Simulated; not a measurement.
# BP (F-43m) under biaxial strain in the (111) plane, part 2 of 3

Wanted: the shifts of the zone-centre modes of BP (F-43m) with strain.

DFT PBE, scalar-relativistic, plane waves, PAW; PAW set soft_1.

So far. Step 3 (Tight relaxation): The forces vanish by symmetry and the pressure is 0.008 GPa, within the tolerances set. The cell now holds 11.76 Å³/atom.

### 4. Modes at rest

The modes at rest are the reference of the series, and the response to a field gives the dielectric tensor and the Born charges.

File input.yaml:

```yaml
crystal:
  lattice:
    - [0.0, 2.2741054671, 2.2741054671]
    - [2.2741054671, 0.0, 2.2741054671]
    - [2.2741054671, 2.2741054671, 0.0]
  atoms:
    - { symbol: B, position: [0.0, 0.0, 0.0] }
    - { symbol: P, position: [0.75, 0.75, 0.75] }
kpoints:
  mp_grid: { grid: [12, 12, 12] }
hamiltonian:
  xc: pbe
  pseudopotentials: { kind: paw, paw: { folder: soft_1 } }
scf:
  occupations: { method: fixed }
output:
  eigenvalues: true
phonons:
  method: dfpt
  dielectric: true
  rigid_motions: translations
```

Run with:

```console
$ dft run input.yaml --threads 4 --pin off --max-ram 10240MiB --backend cpu --events-out ev --progress --plain --runs-dir out
```

Numbers of over 12 decimals in the logs are rounded to 6 here.

Log:

```text
[...]
Crystal: 2 atoms, lattice volume = 23.521 Å³
Basis set: ecut = 420 eV, 459 PW (Γ), exchange–correlation on 48×48×48 points (8 copies of the dense FFT grid, shifted against one another)
Bands: 8, of which v1, the nominal top of the filled ones, is band 4 counted from 1 (3 counted from 0)
Symmetry: 24 space group operations
k-points: 280 of 1728 (irreducible under 4 space group operations, time reversal used)
[...]
SCF iter   1: F=—  HF=-913.143493 eV  |F-HF|=—  |Δ(HF+E_count)|=         —  Δρ=9.03e-2  dr2=2.16e0  ethr=3.10e-3  ⟨swp⟩=5.0  Hψ=16270  notcnv=0  defer=531
[...]
SCF iter   8: F=-912.448315 eV  HF=-912.448315 eV  |F-HF|=2.27e-13  |Δ(HF+E_count)|=  1.80e-10  Δρ=5.53e-8  dr2=6.76e-13  ethr=1.25e-12  ⟨swp⟩=9.4  Hψ=16542  notcnv=0
SCF 1 converged in 8 iterations: F = -912.448315 eV  dr2 = 6.76e-13
[...]
NSCF: frozen V_eff on 1 k-points
DFPT response loops at Γ: preconditioner auto → none (the input reference at scf.mixing.eps_inf says where Resta's filter doesn't serve); β = 0.50; Broyden in place of MSR1
── the response to a field inside a basis, on 12×12×12 k-points: an SCF that follows is theirs, and a resumed run solves both again ──
Bands: 5, of which v1, the nominal top of the filled ones, is band 4 counted from 1 (3 counted from 0)
k-points: 182 of 1728 (irreducible under 6 space group operations, time reversal used)
[...]
Eigensolver: Dense (182 Hₖ)
SCF iter   1: F=—  HF=-912.448326 eV  |F-HF|=—  |Δ(HF+E_count)|=         —  Δρ=9.91e-5  dr2=3.01e-7  ethr=1.00e-1
[...]
SCF iter   2: F=-912.448328 eV  HF=-912.448327 eV  |F-HF|=3.53e-7  |Δ(HF+E_count)|=   1.02e-6  Δρ=5.09e-5  dr2=8.19e-8  ethr=3.77e-9
SCF 1 converged in 2 iterations: F = -912.448328 eV  dr2 = 8.19e-8
[...]
SCF converged after 8 iterations
Free energy (F): -912.448315 eV
[...]
Internal energy: -912.448315 eV  (E = F + TS)
E sigma→0 (E₀):  -912.448315 eV
Fermi energy:    9.151895 eV
[...]
--- Band table (eV; the first three rows and the last of 280) ---
[...]
--- Phonons (Γ-DFPT): 2 representative perturbations + reference, on 280 of 1728 k-points (Σ response iterations 6) ---
  k mesh reduced under 4 symmetry operations, with k and −k counted as one. Each operation leaves every solved perturbation unchanged. A smaller set is not considered because the run solves the response to a homogeneous field
  ASR residual: 3.014e-5 → 0.000e0 eV/Å²; symmetrization residual: 1.598e-7 eV/Å²
  ASR residual per site (eV/Å²): 3.01e-5 1.63e-5
  Γ frequencies (cm⁻¹): 0.00 0.00 0.00 799.59 799.59 799.59
  ε∞ (high-frequency dielectric tensor):
        9.157483     0.000000     0.000000
        0.000000     9.157483     0.000000
        0.000000     0.000000     9.157483
  ε⁰ (static dielectric tensor: ions relaxed, cell fixed):
        9.256819     0.000000     0.000000
        0.000000     9.256819     0.000000
        0.000000     0.000000     9.256819
  ε⁰ − ε∞ (ionic part):
        0.099337    -0.000000     0.000000
       -0.000000     0.099337    -0.000000
        0.000000    -0.000000     0.099337
  softest optical mode at Γ: 799.59 cm⁻¹; the repairs (sum rule, projections) moved no ω² at Γ by more than (0.88 cm⁻¹)²
  Born effective charges Z* (e; rows j = field, columns β = displacement):
    site 0:
        -0.49323    0.00000   -0.00000
         0.00000   -0.49323   -0.00000
         0.00000    0.00000   -0.49323
    site 1:
         0.49323   -0.00000    0.00000
        -0.00000    0.49323    0.00000
        -0.00000   -0.00000    0.49323
  Z* charge neutrality: 7.401e-5 e pre-enforcement
  solved inside a basis spanned on kpoints, on 12×12×12 k-points, its susceptibility summed on 16×16×16: ε∞ is read to err by 2.6e-2, Z* by 5.4e-3 e (field_mesh: kpoints solves on kpoints); Z* is corrected for what the basis lacks
  optical modes at Γ without the LO–TO term, one row a degenerate level:
      ω (cm⁻¹)  modes    IR ((D/Å)²/amu)
        799.59      3             2.1012
  optical modes at Γ + LO–TO along q̂ = [1.0000, 0.0000, 0.0000]:
      ω (cm⁻¹)  modes    IR ((D/Å)²/amu)
        799.59      2             1.4008
        803.91      1             0.7004
  optical modes at Γ + LO–TO along q̂ = [0.0000, 1.0000, 0.0000]:
      ω (cm⁻¹)  modes    IR ((D/Å)²/amu)
        799.59      2             1.4008
        803.91      1             0.7004
  optical modes at Γ + LO–TO along q̂ = [0.0000, 0.0000, 1.0000]:
      ω (cm⁻¹)  modes    IR ((D/Å)²/amu)
        799.59      2             1.4008
        803.91      1             0.7004
```

Wall time 9.9 s (4 threads of Arm Neoverse V2, shared host); peak memory 0.52 GiB; 36 s of CPU time.

Numbers from this step:

- sum-rule residual before enforcement: 3.01e-5 eV/Å²
- miss of the charge sum rule: 7.40e-5 e
- estimated error of the dielectric tensor: 0.02581
- estimated error of the Born charges: 0.005442 e
- point group: -43m
- highest optical mode at the zone centre (no LO-TO term): 799.6 cm⁻¹
- lowest optical zone-centre mode: 799.6 cm⁻¹
- mean high-frequency dielectric constant: 9.158
- largest Born charge (third of the trace): -0.4932 e
- mean static dielectric constant: 9.257
- top of the zone-centre spectrum with the field: 803.9 cm⁻¹

Without the LO-TO term. Patterns of degenerate modes are one choice out of their space. The modes at Γ (shares of kinetic energy by element, %):

```csv
mode,frequency (cm⁻¹),symmetry,B %,P %
1,0.0,acoustic,26,74
2,0.0,acoustic,26,74
3,0.0,acoustic,26,74
4,799.6,T2,74,26
5,799.6,T2,74,26
6,799.6,T2,74,26
```

Displacements in mode 5 (799.6 cm⁻¹), the largest set to 1:
```
B1   1.00  0.00  0.00
P2  -0.35  0.00  0.00
```

Optical modes at the zone centre, without and with the macroscopic field of the longitudinal modes; each column is sorted by frequency, so a row need not hold one and the same mode. Modes with and without the field, by row:

```csv
rank among optical modes,no field (cm⁻¹),"q along (1, 0, 0) (cm⁻¹)"
1,799.6,799.6
2,799.6,799.6
3,799.6,803.9
```

Born charge (rows field, columns displacement) (e), principal values of the symmetric part by kind of site:

| atom | atoms with these values | low | middle | high | mean |
| --- | --- | --- | --- | --- | --- |
| B1 | 1 | -0.4932 | -0.4932 | -0.4932 | -0.4932 |
| P2 | 1 | 0.4932 | 0.4932 | 0.4932 | 0.4932 |

In full for B1:

```
-0.4932  0.0000  0.0000
 0.0000 -0.4932  0.0000
 0.0000  0.0000 -0.4932
```

High-frequency dielectric tensor:

```
9.16 0.00 0.00
0.00 9.16 0.00
0.00 0.00 9.16
```

Static dielectric tensor (ions relaxed, fixed cell):

```
9.26 0.00 0.00
0.00 9.26 0.00
0.00 0.00 9.26
```

Transverse modes. Infrared lines, with heights relative to the strongest:

```
position (cm⁻¹)  label  relative intensity
            800     T2                 100
```

Before it was imposed, the acoustic sum rule was missed by 3.0e-5 eV/Å² and the charge sum rule by 7.4e-5 e. Small misses are needed for a sound result but don't prove that mesh and cutoff are converged. The lowest optical mode is real, 800 cm⁻¹.

### 5. A member of the series: biaxial strain of +4 % in the (111) plane

The cell takes a biaxial strain of +4 % in the (111) plane. The strained lengths are held, while the rest of the cell and the atoms relax.

File input.yaml:

```yaml
crystal:
  lattice:
    - [-0.0686479861, 2.2964216997, 2.2964216997]
    - [2.2964216997, -0.0686479861, 2.2964216997]
    - [2.2964216997, 2.2964216997, -0.0686479861]
  atoms:
    - { symbol: B, position: [0.0008395555, 0.0008395555, 0.0008395555] }
    - { symbol: P, position: [0.7491604445, 0.7491604445, 0.7491604445] }
  conventional_axes: [[-1, 1, 0], [0, -1, 1], [1, 1, 1]]
kpoints:
  mp_grid: { grid: [12, 12, 12] }
hamiltonian:
  xc: pbe
  pseudopotentials: { kind: paw, paw: { folder: soft_1 } }
scf:
  occupations: { method: gaussian, width: 0.02 }
output:
  forces: true
  stress: true
  eigenvalues: true
relax:
  adjacent_minimum: "off"
  f_tol: 0.001
  max_steps: 60
  cell: { stress_tol: 0.01, fix: [a, b, gamma] }
```

Log:

```text
[...]
Crystal: 2 atoms, lattice volume = 25.306 Å³
Basis set: ecut = 420 eV, 513 PW (Γ), exchange–correlation on 48×48×48 points (8 copies of the dense FFT grid, shifted against one another)
Bands: 8, of which v1, the nominal top of the filled ones, is band 4 counted from 1 (3 counted from 0)
Symmetry: 6 space group operations
[...]
k-points: 189 of 1728 (time reversal used)
[...]
--- Band table (eV; the first three rows and the last of 189) ---
[...]
--- Relaxed structure (4 steps of the walk, 4 accepted, 1 SCFs on fresh bases) ---
[...]
cell:  # Å, volume = 25.2657 Å³
    - [-0.071067, 2.294003, 2.294003]
    - [2.294003, -0.071067, 2.294003]
    - [2.294003, 2.294003, -0.071067]
  atoms:
    - { symbol: B, position: [0.00105833, 0.00105833, 0.00105833] }
    - { symbol: P, position: [0.748942, 0.748942, 0.748942] }
[key lines of the parts left out:]
SCF converged after 6 iterations
Free energy (F): -912.354318 eV
Fermi energy:    8.920209 eV
P = ⅓ Tr σ = -9.8439 GPa (-98.439 kbar)
```

Elapsed: 5.8 s, on 4 threads; peak memory 0.36 GiB.

Relaxation path:

```csv
step,energy less that of the first step (eV),largest force component (eV/Å),pressure (GPa),volume (Å³)
1,0.0000,0.0273,-10.03,25.31
2,-0.0001,0.0021,-9.77,25.25
3,-0.0002,0.0024,-9.83,25.26
4,-0.0002,0.0002,-9.84,25.27
5*,-0.0001,0.0002,-9.84,25.27
```

Relaxation steps marked * repeat the geometry before them on a plane-wave basis chosen anew for their cell, so energy and pressure can jump there.

The run keeps the 6 symmetry operations that it works with, so distortions that break them were not tested.

| conventional cell, symmetrised | before | after | change |
| --- | --- | --- | --- |
| a (Å) | 3.345 | 3.345 | +0.0 % |
| b (Å) | 3.345 | 3.345 | +0.0 % |
| c (Å) | 7.836 | 7.824 | -0.2 % |
| volume (Å³/atom) | 12.65 | 12.63 | -0.2 % |

Final coordinates:

```
B P
1.0
    -0.07107    2.29400    2.29400
     2.29400   -0.07107    2.29400
     2.29400    2.29400   -0.07107
B P
1 1
Direct
  0.00106 0.00106 0.00106
  0.74894 0.74894 0.74894
```

Numbers from this step:

```yaml
pressure: -9.844 GPa
gap_on_the_k_mesh: 1.110 eV
volume_per_atom: 12.63 Å³
```

The largest force component left is 0.16 meV/Å.

### 6. Zone-centre modes of the member: biaxial strain of +4 % in the (111) plane

The zone-centre modes follow for biaxial strain of +4 % in the (111) plane, with the response to a field.

input.yaml, the sections that differ from step 5:

```yaml
crystal:
  lattice:
    - [-0.0710669284, 2.2940027574, 2.2940027574]
    - [2.2940027574, -0.0710669284, 2.2940027574]
    - [2.2940027574, 2.2940027574, -0.0710669284]
  atoms:
    - { symbol: B, position: [0.0010583269, 0.0010583269, 0.0010583269] }
    - { symbol: P, position: [0.7489416731, 0.7489416731, 0.7489416731] }
scf:
  occupations: { method: fixed }
output:
  eigenvalues: true
phonons:
  method: dfpt
  dielectric: true
  rigid_motions: translations
# kpoints, hamiltonian: as in step 5
# relax: removed
```

Log:

```text
[...]
Crystal: 2 atoms, lattice volume = 25.266 Å³
Basis set: ecut = 420 eV, 513 PW (Γ), exchange–correlation on 48×48×48 points (8 copies of the dense FFT grid, shifted against one another)
Bands: 8, of which v1, the nominal top of the filled ones, is band 4 counted from 1 (3 counted from 0)
Symmetry: 6 space group operations
k-points: 476 of 1728 (irreducible under 2 space group operations, time reversal used)
[...]
SCF iter   1: F=—  HF=-912.918692 eV  |F-HF|=—  |Δ(HF+E_count)|=         —  Δρ=8.00e-2  dr2=1.84e0  ethr=3.10e-3  ⟨swp⟩=5.1  Hψ=27709  notcnv=0  defer=919
[...]
SCF iter   8: F=-912.354318 eV  HF=-912.354318 eV  |F-HF|=2.65e-11  |Δ(HF+E_count)|=  2.92e-10  Δρ=4.70e-7  dr2=2.94e-11  ethr=1.25e-12  ⟨swp⟩=10.1  Hψ=29052  notcnv=0
SCF 1 converged in 8 iterations: F = -912.354318 eV  dr2 = 2.94e-11
[...]
Bands: 5, of which v1, the nominal top of the filled ones, is band 4 counted from 1 (3 counted from 0)
k-points: 182 of 1728 (time reversal used)
[...]
Eigensolver: Dense (182 Hₖ)
SCF iter   1: F=—  HF=-912.354286 eV  |F-HF|=—  |Δ(HF+E_count)|=         —  Δρ=8.40e-5  dr2=2.44e-7  ethr=1.00e-1
[...]
SCF iter   2: F=-912.354287 eV  HF=-912.354286 eV  |F-HF|=3.12e-7  |Δ(HF+E_count)|=   9.08e-7  Δρ=4.29e-5  dr2=6.65e-8  ethr=3.05e-9
SCF 1 converged in 2 iterations: F = -912.354287 eV  dr2 = 6.65e-8
[...]
SCF converged after 8 iterations
Free energy (F): -912.354318 eV
[...]
Internal energy: -912.354318 eV  (E = F + TS)
E sigma→0 (E₀):  -912.354318 eV
Fermi energy:    8.365540 eV
[...]
--- Band table (eV; the first three rows and the last of 476) ---
[...]
ASR residual: 1.724e-4 → 0.000e0 eV/Å²; symmetrization residual: 4.131e-7 eV/Å²
  ASR residual per site (eV/Å²): 1.72e-4 1.55e-5
  Γ frequencies (cm⁻¹): 0.00 0.00 0.00 722.39 722.39 782.72
  ε∞ (high-frequency dielectric tensor):
        9.295494    -0.208450    -0.208450
       -0.208450     9.295494    -0.208450
       -0.208450    -0.208450     9.295494
  ε⁰ (static dielectric tensor: ions relaxed, cell fixed):
        9.325414    -0.202103    -0.202103
       -0.202103     9.325414    -0.202103
       -0.202103    -0.202103     9.325414
  ε⁰ − ε∞ (ionic part):
        0.029920     0.006347     0.006347
        0.006347     0.029920     0.006347
        0.006347     0.006347     0.029920
[...]
Born effective charges Z* (e; rows j = field, columns β = displacement):
    site 0:
        -0.25923   -0.03426   -0.03426
        -0.03426   -0.25923   -0.03426
        -0.03426   -0.03426   -0.25923
    site 1:
         0.25923    0.03426    0.03426
         0.03426    0.25923    0.03426
         0.03426    0.03426    0.25923
  Z* charge neutrality: 1.480e-3 e pre-enforcement
[...]
optical modes at Γ without the LO–TO term, one row a degenerate level:
      ω (cm⁻¹)  modes    IR ((D/Å)²/amu)
        722.39      2             0.2914
        782.72      1             0.3093
  optical modes at Γ + LO–TO along q̂ = [1.0000, 0.0000, 0.0000]:
      ω (cm⁻¹)  modes    IR ((D/Å)²/amu)
        722.39      1             0.1457
        723.00      1             0.1457
        783.33      1             0.3093
  optical modes at Γ + LO–TO along q̂ = [0.0000, 1.0000, 0.0000]:
      ω (cm⁻¹)  modes    IR ((D/Å)²/amu)
        722.39      1             0.1457
        723.00      1             0.1457
        783.33      1             0.3093
  optical modes at Γ + LO–TO along q̂ = [0.0000, 0.0000, 1.0000]:
      ω (cm⁻¹)  modes    IR ((D/Å)²/amu)
        722.39      1             0.1457
        723.00      1             0.1457
        783.33      1             0.3093
```

Wall time 13 s (4 threads); peak memory 0.66 GiB.

Numbers from this step:

```yaml
sum_rule_residual_before_enforcement: 1.72e-4 eV/Å²
miss_of_the_charge_sum_rule: 0.001480 e
estimated_error_of_the_dielectric_tensor: 0.03082
estimated_error_of_the_born_charges: 0.006480 e
point_group: 3m
highest_optical_mode_at_the_zone_centre_no_lo_to_term: 782.7 cm⁻¹
lowest_optical_zone_centre_mode: 722.4 cm⁻¹
mean_high_frequency_dielectric_constant: 9.296
largest_born_charge_third_of_the_trace: -0.2592 e
mean_static_dielectric_constant: 9.325
top_of_the_zone_centre_spectrum_with_the_field: 783.3 cm⁻¹
```

Without the LO-TO term. Patterns of degenerate modes are one choice out of their space. The modes at Γ (shares of kinetic energy by element, %):

| mode | frequency (cm⁻¹) | symmetry | B % | P % |
| --- | --- | --- | --- | --- |
| 1 | 0.0 | acoustic | 26 | 74 |
| 2 | 0.0 | acoustic | 26 | 74 |
| 3 | 0.0 | acoustic | 26 | 74 |
| 4 | 722.4 | E | 74 | 26 |
| 5 | 722.4 | E | 74 | 26 |
| 6 | 782.7 | A1 | 74 | 26 |

Displacements in mode 4 (722.4 cm⁻¹), the largest set to 1:
```
B1  -0.31  1.00 -0.69
P2   0.11 -0.35  0.24
```

Displacements in mode 6 (782.7 cm⁻¹), the largest set to 1:
```
B1   1.00  1.00  1.00
P2  -0.35 -0.35 -0.35
```

Transverse modes. Infrared lines, with heights relative to the strongest:

```
position (cm⁻¹)  label  relative intensity
            722      E                  94
            783     A1                 100
```

Without the LO-TO term the lowest optical mode is real, 722 cm⁻¹, and the highest lies at 782.7 cm⁻¹.

For the highest optical mode at the zone centre (no LO-TO term), step 4 gave 800 cm⁻¹; this run, with strain 4 %, gives 783 cm⁻¹ (-2 %).

### 7. A member of the series: biaxial strain of -4 % in the (111) plane

The cell takes a biaxial strain of -4 % in the (111) plane. The strained lengths are held, while the rest of the cell and the atoms relax.

File input.yaml:

```yaml
crystal:
  lattice:
    - [0.0700576861, 2.2531989345, 2.2531989345]
    - [2.2531989345, 0.0700576861, 2.2531989345]
    - [2.2531989345, 2.2531989345, 0.0700576861]
  atoms:
    - { symbol: B, position: [-0.0011381211, -0.0011381211, -0.0011381211] }
    - { symbol: P, position: [0.7511381211, 0.7511381211, 0.7511381211] }
  conventional_axes: [[-1, 1, 0], [0, -1, 1], [1, 1, 1]]
kpoints:
  mp_grid: { grid: [12, 12, 12] }
hamiltonian:
  xc: pbe
  pseudopotentials: { kind: paw, paw: { folder: soft_1 } }
scf:
  occupations: { method: gaussian, width: 0.02 }
output:
  forces: true
  stress: true
  eigenvalues: true
relax:
  adjacent_minimum: "off"
  f_tol: 0.001
  max_steps: 60
  cell: { stress_tol: 0.01, fix: [a, b, gamma] }
```

Log:

```text
[...]
Crystal: 2 atoms, lattice volume = 21.812 Å³
Basis set: ecut = 420 eV, 423 PW (Γ), exchange–correlation on 48×48×48 points (8 copies of the dense FFT grid, shifted against one another)
Bands: 8, of which v1, the nominal top of the filled ones, is band 4 counted from 1 (3 counted from 0)
Symmetry: 6 space group operations
[...]
k-points: 189 of 1728 (time reversal used)
[...]
--- Band table (eV; the first three rows and the last of 189) ---
[...]
--- Relaxed structure (4 steps of the walk, 4 accepted, 1 SCFs on fresh bases) ---
[...]
cell:  # Å, volume = 21.8613 Å³
    - [0.073515, 2.256656, 2.256656]
    - [2.256656, 0.073515, 2.256656]
    - [2.256656, 2.256656, 0.073515]
  atoms:
    - { symbol: B, position: [-0.00158726, -0.00158726, -0.00158726] }
    - { symbol: P, position: [0.751587, 0.751587, 0.751587] }
[key lines of the parts left out:]
SCF converged after 4 iterations
Free energy (F): -912.335208 eV
Fermi energy:    10.762054 eV
P = ⅓ Tr σ = 13.8435 GPa (138.435 kbar)
```

Wall time 5.3 s (4 threads); peak memory 0.34 GiB.

Relaxation path:

| step | energy less that of the first step (eV) | largest force component (eV/Å) | pressure (GPa) | volume (Å³) |
| --- | --- | --- | --- | --- |
| 1 | 0.0000 | 0.0735 | 14.39 | 21.81 |
| 2 | -0.0005 | 0.0272 | 13.85 | 21.86 |
| 3 | -0.0005 | 0.0051 | 13.80 | 21.87 |
| 4 | -0.0005 | 0.0000 | 13.84 | 21.86 |
| 5* | -0.0006 | 0.0000 | 13.84 | 21.86 |

Relaxation steps marked * repeat the geometry before them on a plane-wave basis chosen anew for their cell, so energy and pressure can jump there.

The run keeps the 6 symmetry operations that it works with, so distortions that break them were not tested.

| conventional cell, symmetrised | before | after | change |
| --- | --- | --- | --- |
| a (Å) | 3.087 | 3.087 | +0.0 % |
| b (Å) | 3.087 | 3.087 | +0.0 % |
| c (Å) | 7.927 | 7.945 | +0.2 % |
| volume (Å³/atom) | 10.91 | 10.93 | +0.2 % |

Final coordinates:

```xyz
2
Lattice="0.0735 2.2567 2.2567 2.2567 0.0735 2.2567 2.2567 2.2567 0.0735" Properties=species:S:1:pos:R:3 pbc="T T T"
B    -0.0073   -0.0073   -0.0073
P     3.4474    3.4474    3.4474
```

This step gave:

- pressure: 13.84 GPa
- gap on the k-mesh: 0.7955 eV
- volume per atom: 10.93 Å³

The largest force component left is 0.0052 meV/Å.

[end of part 2 of 3]

[Logs are printed without paths, hosts, clocks, repeated set-up lines and the standing remarks that a program may print on its own settings, such as how far it seeks lower states.]

[Hosts, paths, dates, database ids (printed as entryN), source tags and the programs' standing remarks are cut or masked in the printed files.]
